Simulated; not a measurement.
# CuO in P-1, not its usual structure: which magnetic order is lowest, part 2 of 2

Wanted: the moments of CuO in P-1, not its usual structure and the energy of each order that was tried.

Plane-wave spin-polarised DFT; first run at PBEsol with U = 6 eV on Cu d; each input names its own settings.

So far, largest site moment (μB): step 2 (start 1: ferro ++) 0.591; step 3 (order 2, typed as antiferro +−) 0.549.

In doubt: couplings from runs with rigid moments are approximate, which bears on exchange couplings and what follows from them.

### 4. Order 3, typed as antiferro q=(1/2,1/2,1/2) +−+−

Level of this step: PBEsol with U = 6 eV on Cu d; plane-wave spin-polarised DFT, collinear, default PAW files, self-consistent single point.

Wavevectors q are in fractions of the reciprocal vectors of the first cell as typed.

The shells start from the occupation matrices of the lowest run so far, in the hope that the orders share one orbital state.

This order needs a doubled cell of 8 atoms.

Input file input.yaml:

```yaml
crystal:
  lattice:
    - [5.7590019278, 0.0, 0.0]
    - [2.9185737219, 2.8792794796, 0.0]
    - [2.8969963502, 0.0172449008, 5.1763391994]
  atoms:
    - { symbol: Cu, position: [0.0, 0.0, 0.5], spin: 1.0 }
    - { symbol: Cu, position: [0.5, 0.0, 0.5], spin: -1.0 }
    - { symbol: Cu, position: [0.75, 0.5, 0.0], spin: 1.0 }
    - { symbol: Cu, position: [0.25, 0.5, 0.0], spin: -1.0 }
    - { symbol: O, position: [0.376567455, 0.99832822, 0.2501129] }
    - { symbol: O, position: [0.876567455, 0.99832822, 0.2501129] }
    - { symbol: O, position: [0.123432545, 0.00167178, 0.7498871] }
    - { symbol: O, position: [0.623432545, 0.00167178, 0.7498871] }
magnetization:
  spin_polarized: true
kpoints:
  mp_grid: { grid: [7, 9, 5] }
hamiltonian:
  xc: pbesol
  hubbard:
    occupation_matrices:
      a0_more:
        matrix:
          - [0.993, 0.0, 0.0001, -0.0066, 0.0]
          - [0.0, 0.9844, 0.0001, 0.0, 0.0001]
          - [0.0001, 0.0001, 0.9965, 0.0002, 0.0]
          - [-0.0066, 0.0, 0.0002, 0.9807, 0.0]
          - [0.0, 0.0001, 0.0, 0.0, 0.9951]
      a0_less:
        matrix:
          - [0.994, 0.0001, 0.0001, -0.0079, 0.0]
          - [0.0001, 0.4655, -0.0001, -0.0001, 0.0036]
          - [0.0001, -0.0001, 0.998, 0.0002, 0.0]
          - [-0.0079, -0.0001, 0.0002, 0.9793, 0.0001]
          - [0.0, 0.0036, 0.0, 0.0001, 0.998]
      a1_more:
        matrix:
          - [0.993, 0.0001, 0.0, 0.0066, -0.0002]
          - [0.0001, 0.9965, -0.0001, -0.0002, 0.0]
          - [0.0, -0.0001, 0.9846, 0.0, 0.0001]
          - [0.0066, -0.0002, 0.0, 0.9807, 0.0003]
          - [-0.0002, 0.0, 0.0001, 0.0003, 0.9951]
      a1_less:
        matrix:
          - [0.994, 0.0001, 0.0002, 0.0079, -0.0002]
          - [0.0001, 0.9979, -0.0074, -0.0002, 0.0001]
          - [0.0002, -0.0074, 0.4659, 0.0001, 0.0035]
          - [0.0079, -0.0002, 0.0001, 0.9794, 0.0004]
          - [-0.0002, 0.0001, 0.0035, 0.0004, 0.998]
    sites:
      - { site: 0, l: d, u_eff: 6.0, starting_ns: [{ spin: up, occupation_matrix: a0_more }, { spin: down, occupation_matrix: a0_less }] }
      - { site: 1, l: d, u_eff: 6.0, starting_ns: [{ spin: up, occupation_matrix: a0_less }, { spin: down, occupation_matrix: a0_more }] }
      - { site: 2, l: d, u_eff: 6.0, starting_ns: [{ spin: up, occupation_matrix: a1_more }, { spin: down, occupation_matrix: a1_less }] }
      - { site: 3, l: d, u_eff: 6.0, starting_ns: [{ spin: up, occupation_matrix: a1_less }, { spin: down, occupation_matrix: a1_more }] }
scf:
  occupations: { method: fermi_dirac, width: 0.1 }
  lower_state_search: "off"
checkpoint:
  write: ground.run
  compress: false
  write_wavefunctions: false
  write_every: 100000
```

Run with:

```bash
> dft run input.yaml --threads 2 --pin off --max-ram 5120MiB --backend cpu --events-out ev --progress --plain --runs-dir out
```

Numbers of over 12 decimals in the logs are rounded to 6 here.

What it wrote:

```text
[...]
Crystal: 8 atoms, lattice volume = 85.833 Å³
Basis set: ecut = 420 eV, 1675 PW (Γ)
Bands: 63, of which v1, the nominal top of the filled ones, is band 50 counted from 1 (49 counted from 0)
Symmetry: 1 space group operations
[...]
k-points: 158 of 315 (time reversal used)
[...]
Starting moments: Σ|m| = 4 μB on 4 of 8 sites
[...]
Free energy (F): -28588.445664 eV
[...]
Internal energy: -28588.437665 eV  (E = F + TS)
E sigma→0 (E₀):  -28588.441665 eV
Entropy (-TS):   -0.007999 eV (-1.000 meV/atom)
Fermi energy:    10.852097 eV
[...]
--- Specified on-site occupations, and those of the state reported ---
  electrons in the specified blocks: 37.5392 specified, 37.5640 found
[...]
Occupation matrices written to <dir>
[key lines of the parts left out:]
SCF converged after 18 iterations
Magnetization: 0.0000 μB (50.0000 up, 50.0000 down)
```

Wall time 87 s (2 threads of Arm Neoverse V1, shared host); peak memory 1.3 GiB; 2.9 min of CPU time.

Site moment by atom:

| atom | site moment (μB) |
| --- | --- |
| Cu1 | 0.558 |
| Cu2 | -0.558 |
| Cu3 | 0.558 |
| Cu4 | -0.558 |
| O5 | 0.000 |
| O6 | 0.000 |
| O7 | 0.000 |
| O8 | 0.000 |

The run ends antiferromagnetic, with moments up to 0.558 μB, 22.6 meV an atom below the first run in free energy.

### 5. Run 4 (antiferro q=(0,1/2,1/2) +−+−)

The density is converged from the given moments; the state reached depends on that start.

To compare like with like, the orbital state of the lowest run so far is carried over.

This order needs a doubled cell of 8 atoms.

This run holds the same structure in another cell (a 5.759 → 2.880 Å, b 4.100 → 5.759 Å, α 69.5 → 60.8°, β 60.8 → 89.5°, γ 44.6 → 89.2°).

Input file input.yaml:

```yaml
crystal:
  lattice:
    - [2.8795009639, 0.0, 0.0]
    - [0.078145516, 5.7585589592, 0.0]
    - [0.0565681443, 2.8965243804, 5.1763391994]
  atoms:
    - { symbol: Cu, position: [0.5, 0.75, 0.5], spin: 1.0 }
    - { symbol: Cu, position: [0.5, 0.25, 0.5], spin: -1.0 }
    - { symbol: Cu, position: [0.0, 0.25, 0.0], spin: 1.0 }
    - { symbol: Cu, position: [0.0, 0.75, 0.0], spin: -1.0 }
    - { symbol: O, position: [0.00157603, 0.37410766, 0.2501129] }
    - { symbol: O, position: [0.00157603, 0.87410766, 0.2501129] }
    - { symbol: O, position: [0.99842397, 0.62589234, 0.7498871] }
    - { symbol: O, position: [0.99842397, 0.12589234, 0.7498871] }
magnetization:
  spin_polarized: true
kpoints:
  mp_grid: { grid: [9, 6, 5] }
hamiltonian:
  xc: pbesol
  hubbard:
    occupation_matrices:
      a0_more:
        matrix:
          - [0.994, 0.0, 0.0001, -0.0068, 0.0]
          - [0.0, 0.9838, 0.0001, 0.0, 0.0001]
          - [0.0001, 0.0001, 0.9972, 0.0002, 0.0]
          - [-0.0068, 0.0, 0.0002, 0.9813, 0.0]
          - [0.0, 0.0001, 0.0, 0.0, 0.9964]
      a0_less:
        matrix:
          - [0.9935, 0.0001, 0.0001, -0.008, 0.0]
          - [0.0001, 0.4728, -0.0005, -0.0001, 0.0038]
          - [0.0001, -0.0005, 0.9971, 0.0002, 0.0]
          - [-0.008, -0.0001, 0.0002, 0.9786, 0.0001]
          - [0.0, 0.0038, 0.0, 0.0001, 0.9962]
      a1_more:
        matrix:
          - [0.994, 0.0001, 0.0, 0.0068, -0.0002]
          - [0.0001, 0.9972, -0.0001, -0.0002, 0.0]
          - [0.0, -0.0001, 0.9839, 0.0, 0.0001]
          - [0.0068, -0.0002, 0.0, 0.9814, 0.0004]
          - [-0.0002, 0.0, 0.0001, 0.0004, 0.9964]
      a1_less:
        matrix:
          - [0.9935, 0.0001, 0.0002, 0.0081, -0.0002]
          - [0.0001, 0.997, -0.0077, -0.0002, 0.0001]
          - [0.0002, -0.0077, 0.4732, 0.0002, 0.0037]
          - [0.0081, -0.0002, 0.0002, 0.9786, 0.0004]
          - [-0.0002, 0.0001, 0.0037, 0.0004, 0.9962]
    sites:
      - { site: 0, l: d, u_eff: 6.0, starting_ns: [{ spin: up, occupation_matrix: a0_more }, { spin: down, occupation_matrix: a0_less }] }
      - { site: 1, l: d, u_eff: 6.0, starting_ns: [{ spin: up, occupation_matrix: a0_less }, { spin: down, occupation_matrix: a0_more }] }
      - { site: 2, l: d, u_eff: 6.0, starting_ns: [{ spin: up, occupation_matrix: a1_more }, { spin: down, occupation_matrix: a1_less }] }
      - { site: 3, l: d, u_eff: 6.0, starting_ns: [{ spin: up, occupation_matrix: a1_less }, { spin: down, occupation_matrix: a1_more }] }
scf:
  occupations: { method: fermi_dirac, width: 0.1 }
  lower_state_search: "off"
checkpoint:
  write: ground.run
  compress: false
  write_wavefunctions: false
  write_every: 100000
```

What it wrote:

```text
[...]
Crystal: 8 atoms, lattice volume = 85.833 Å³
Basis set: ecut = 420 eV, 1669 PW (Γ)
Bands: 63, of which v1, the nominal top of the filled ones, is band 50 counted from 1 (49 counted from 0)
Symmetry: 2 space group operations
[...]
k-points: 136 of 270
[...]
Starting moments: Σ|m| = 4 μB on 4 of 8 sites
[...]
Free energy (F): -28588.441490 eV
[...]
Internal energy: -28588.430470 eV  (E = F + TS)
E sigma→0 (E₀):  -28588.435980 eV
Entropy (-TS):   -0.011020 eV (-1.377 meV/atom)
Fermi energy:    10.883251 eV
[...]
--- Specified on-site occupations, and those of the state reported ---
  electrons in the specified blocks: 37.5646 specified, 37.5588 found
[...]
Occupation matrices written to <dir>
[key lines of the parts left out:]
SCF converged after 20 iterations
Magnetization: 0.0000 μB (50.0000 up, 50.0000 down)
```

The job ended after 42 s (2 threads; peak memory 1.2 GiB; 83 s of CPU time).

The run ends antiferromagnetic, with moments up to 0.562 μB, 22.1 meV an atom below the first run in free energy.

### 6. Order 5, typed as antiferro +−

The density is converged from the given moments; the state reached depends on that start.

The same order again, its shells started from the orbital state of the lowest run.

Input file input.yaml:

```yaml
crystal:
  lattice:
    - [2.8795009639, 0.0, 0.0]
    - [0.039072758, 2.8792794796, 0.0]
    - [0.0174953863, 0.0172449008, 5.1763391994]
  atoms:
    - { symbol: Cu, position: [0.5, 0.0, 0.5], spin: 1.0 }
    - { symbol: Cu, position: [0.0, 0.5, 0.0], spin: -1.0 }
    - { symbol: O, position: [0.00157603, 0.99832822, 0.2501129] }
    - { symbol: O, position: [0.99842397, 0.00167178, 0.7498871] }
magnetization:
  spin_polarized: true
kpoints:
  mp_grid: { grid: [10, 10, 6] }
hamiltonian:
  xc: pbesol
  hubbard:
    occupation_matrices:
      a0_more:
        matrix:
          - [0.994, 0.0, 0.0001, -0.0068, 0.0]
          - [0.0, 0.9838, 0.0001, 0.0, 0.0001]
          - [0.0001, 0.0001, 0.9972, 0.0002, 0.0]
          - [-0.0068, 0.0, 0.0002, 0.9813, 0.0]
          - [0.0, 0.0001, 0.0, 0.0, 0.9964]
      a0_less:
        matrix:
          - [0.9935, 0.0001, 0.0001, -0.008, 0.0]
          - [0.0001, 0.4728, -0.0005, -0.0001, 0.0038]
          - [0.0001, -0.0005, 0.9971, 0.0002, 0.0]
          - [-0.008, -0.0001, 0.0002, 0.9786, 0.0001]
          - [0.0, 0.0038, 0.0, 0.0001, 0.9962]
      a1_more:
        matrix:
          - [0.994, 0.0001, 0.0, 0.0068, -0.0002]
          - [0.0001, 0.9972, -0.0001, -0.0002, 0.0]
          - [0.0, -0.0001, 0.9839, 0.0, 0.0001]
          - [0.0068, -0.0002, 0.0, 0.9814, 0.0004]
          - [-0.0002, 0.0, 0.0001, 0.0004, 0.9964]
      a1_less:
        matrix:
          - [0.9935, 0.0001, 0.0002, 0.0081, -0.0002]
          - [0.0001, 0.997, -0.0077, -0.0002, 0.0001]
          - [0.0002, -0.0077, 0.4732, 0.0002, 0.0037]
          - [0.0081, -0.0002, 0.0002, 0.9786, 0.0004]
          - [-0.0002, 0.0001, 0.0037, 0.0004, 0.9962]
    sites:
      - { site: 0, l: d, u_eff: 6.0, starting_ns: [{ spin: up, occupation_matrix: a0_more }, { spin: down, occupation_matrix: a0_less }] }
      - { site: 1, l: d, u_eff: 6.0, starting_ns: [{ spin: up, occupation_matrix: a1_less }, { spin: down, occupation_matrix: a1_more }] }
scf:
  occupations: { method: fermi_dirac, width: 0.1 }
  lower_state_search: "off"
checkpoint:
  write: ground.run
  compress: false
  write_wavefunctions: false
  write_every: 100000
```

What it wrote:

```text
[...]
Crystal: 4 atoms, lattice volume = 42.916 Å³
Basis set: ecut = 420 eV, 827 PW (Γ)
Bands: 32, of which v1, the nominal top of the filled ones, is band 25 counted from 1 (24 counted from 0)
Symmetry: 2 space group operations
[...]
k-points: 304 of 600
[...]
Starting moments: Σ|m| = 2 μB on 2 of 4 sites
[...]
Free energy (F): -14294.202622 eV
[...]
Internal energy: -14294.189506 eV  (E = F + TS)
E sigma→0 (E₀):  -14294.196064 eV
Entropy (-TS):   -0.013116 eV (-3.279 meV/atom)
Fermi energy:    10.893646 eV
[...]
--- Specified on-site occupations, and those of the state reported ---
  electrons in the specified blocks: 18.7823 specified, 18.7715 found
[...]
Occupation matrices written to <dir>
[key lines of the parts left out:]
SCF converged after 21 iterations
Magnetization: -0.0001 μB (24.9999 up, 25.0001 down)
```

The job ended after 40 s (2 threads; peak memory 0.88 GiB; 79 s of CPU time).

The run ends antiferromagnetic, with moments up to 0.549 μB, 17.6 meV an atom below the first run in free energy.

It ends on the same state as the earlier run of this order.

### 7. Run 6 (ferro ++)

An open shell under U can end in several orbital states, so this order is run again from the occupation matrices of the lowest run so far.

Edit input.yaml of step 6 so:

```diff
@@ -7,3 +7,3 @@
     - { symbol: Cu, position: [0.5, 0.0, 0.5], spin: 1.0 }
-    - { symbol: Cu, position: [0.0, 0.5, 0.0], spin: -1.0 }
+    - { symbol: Cu, position: [0.0, 0.5, 0.0], spin: 1.0 }
     - { symbol: O, position: [0.00157603, 0.99832822, 0.2501129] }
@@ -48,3 +48,3 @@
       - { site: 0, l: d, u_eff: 6.0, starting_ns: [{ spin: up, occupation_matrix: a0_more }, { spin: down, occupation_matrix: a0_less }] }
-      - { site: 1, l: d, u_eff: 6.0, starting_ns: [{ spin: up, occupation_matrix: a1_less }, { spin: down, occupation_matrix: a1_more }] }
+      - { site: 1, l: d, u_eff: 6.0, starting_ns: [{ spin: up, occupation_matrix: a1_more }, { spin: down, occupation_matrix: a1_less }] }
 scf:
```

What it wrote:

```text
[...]
Crystal: 4 atoms, lattice volume = 42.916 Å³
Basis set: ecut = 420 eV, 827 PW (Γ)
Bands: 32, of which v1, the nominal top of the filled ones, is band 25 counted from 1 (24 counted from 0)
Symmetry: 2 space group operations
[...]
k-points: 304 of 600
[...]
Starting moments: Σ|m| = 2 μB on 2 of 4 sites
[...]
Free energy (F): -14294.132411 eV
[...]
Internal energy: -14294.110731 eV  (E = F + TS)
E sigma→0 (E₀):  -14294.121571 eV
Entropy (-TS):   -0.021680 eV (-5.420 meV/atom)
Fermi energy:    10.809684 eV
[...]
--- Specified on-site occupations, and those of the state reported ---
  electrons in the specified blocks: 18.7823 specified, 18.7655 found
[...]
Occupation matrices written to <dir>
[key lines of the parts left out:]
SCF converged after 22 iterations
Magnetization: 1.8867 μB (25.9433 up, 24.0567 down)
```

Run time: 41 s. Hardware: 2 threads; peak memory 0.86 GiB; 80 s of CPU time.

The run ends ferromagnetic, with moments up to 0.591 μB.

It ends on the same state as the earlier run of this order.

### 8. Ranking

Lowest of the starts tried; no proof of the ground state. Ranking, by row:

| typed order | final state | order kept | energy over the lowest (meV an atom) | energy (meV a magnetic atom) | largest moment (μB) | net moment (μB a cell) | atoms |
| --- | --- | --- | --- | --- | --- | --- | --- |
| antiferro q=(1/2,1/2,1/2) +-+- | antiferromagnetic | yes | 0 | 0 | 0.558 | 0 | 8 |
| antiferro q=(0,1/2,1/2) +-+- | antiferromagnetic | yes | 0.522 | 1.043 | 0.562 | 0 | 8 |
| antiferro +- | antiferromagnetic | yes | 5.053 | 10.11 | 0.549 | 0 | 4 |
| ferro ++ | ferromagnetic | yes | 22.61 | 45.21 | 0.591 | 1.887 | 4 |

### 9. Do the couplings give these energies?

Couplings from a run on the lowest state (rigid moments), the nearest shells, then any above a tenth of the largest J:

| pair | distance (Å) | mean J (meV) | range within the shell (meV) |
| --- | --- | --- | --- |
| Cu–Cu | 2.88 | -2.76 | 4.9 |
| Cu–Cu | 3.28 | -4.03 | 0.74 |
| Cu–Cu | 3.29 | -4.13 | 0.79 |
| Cu–Cu | 3.31 | -4.46 | 0.88 |
| Cu–Cu | 4.04 | -0.114 | 0 |
| Cu–Cu | 4.10 | -0.118 | 0 |
| Cu–Cu | 5.18 | -2.04 | 0.025 |
| Cu–Cu | 5.22 | 0.338 | 0.35 |
| Cu–Cu | 5.76 | -1.66 | 2.8 |

With E = −Σ J e·e over ordered pairs, summed pair by pair out to 7.81 Å, the orders cost (meV a magnetic atom):

| typed order | self-consistent | from the couplings |
| --- | --- | --- |
| antiferro q=(1/2,1/2,1/2) +-+- | 0.0 | 0.0 |
| antiferro q=(0,1/2,1/2) +-+- | 1.0 | 8.1 |
| antiferro +- | 10.1 | 4.4 |
| ferro ++ | 45.2 | 57.1 |

### 10. Results

- lowest state found: antiferromagnetic (typed antiferro q=(1/2,1/2,1/2) +−+−)
- largest site moment in that state: 0.558 μB
- net moment a cell in that state: 0 μB
- next state: antiferromagnetic, 1.04 meV a magnetic atom higher

In words: Of the runs that finished, the antiferromagnetic state from the start «antiferro q=(1/2,1/2,1/2) +−+−» lies lowest, with moments up to 0.558 μB, 1.0 meV a magnetic atom below the next, another antiferromagnetic state. The two lowest states lie so close that the mesh, the functional or spin–orbit coupling could swap them. A coupling run on the lowest state with moments reads a negative rotation (-60 meV a cell at q = (0.44, 0.00, 0.29) of its cell, a point of a coarse mesh), so another order, collinear or not, may lie lower; for orders in the ranking the self-consistent energies outweigh this reading. The couplings rank the orders otherwise than the self-consistent runs; why was not tested. These are free energies at a smearing of 0.1 eV; extrapolated to zero width the step to the next state is 1.42 meV a magnetic atom.

To bear in mind: The k meshes of the cells are not all equivalent, which blurs small differences. Only free energies at a smearing of 0.1 eV are compared; with states at the Fermi level the differences shift at zero width. Only 4 distinct collinear end states were compared; further patterns, canted and longer-period orders are not in the ranking. The cell is a computed entry of a database, at its computed volume; whether it is the phase that this substance takes at low temperature was not checked, so the results belong to this structure alone. The program's own search for lower states was off in the run that this rests on.

[Logs and program files are shortened in this print: banners, set-up blocks, solver, clock and traceback lines can be left out without a mark of their own.]

[Logs are printed without paths, hosts, clocks, repeated set-up lines and the standing remarks that a program may print on its own settings, such as how far it seeks lower states.]

[Hosts, paths, dates, database ids (printed as entryN), source tags and the programs' standing remarks are cut or masked in the printed files.]

[Where a cell is said to come from a database of computed structures, the database is the Materials Project.]
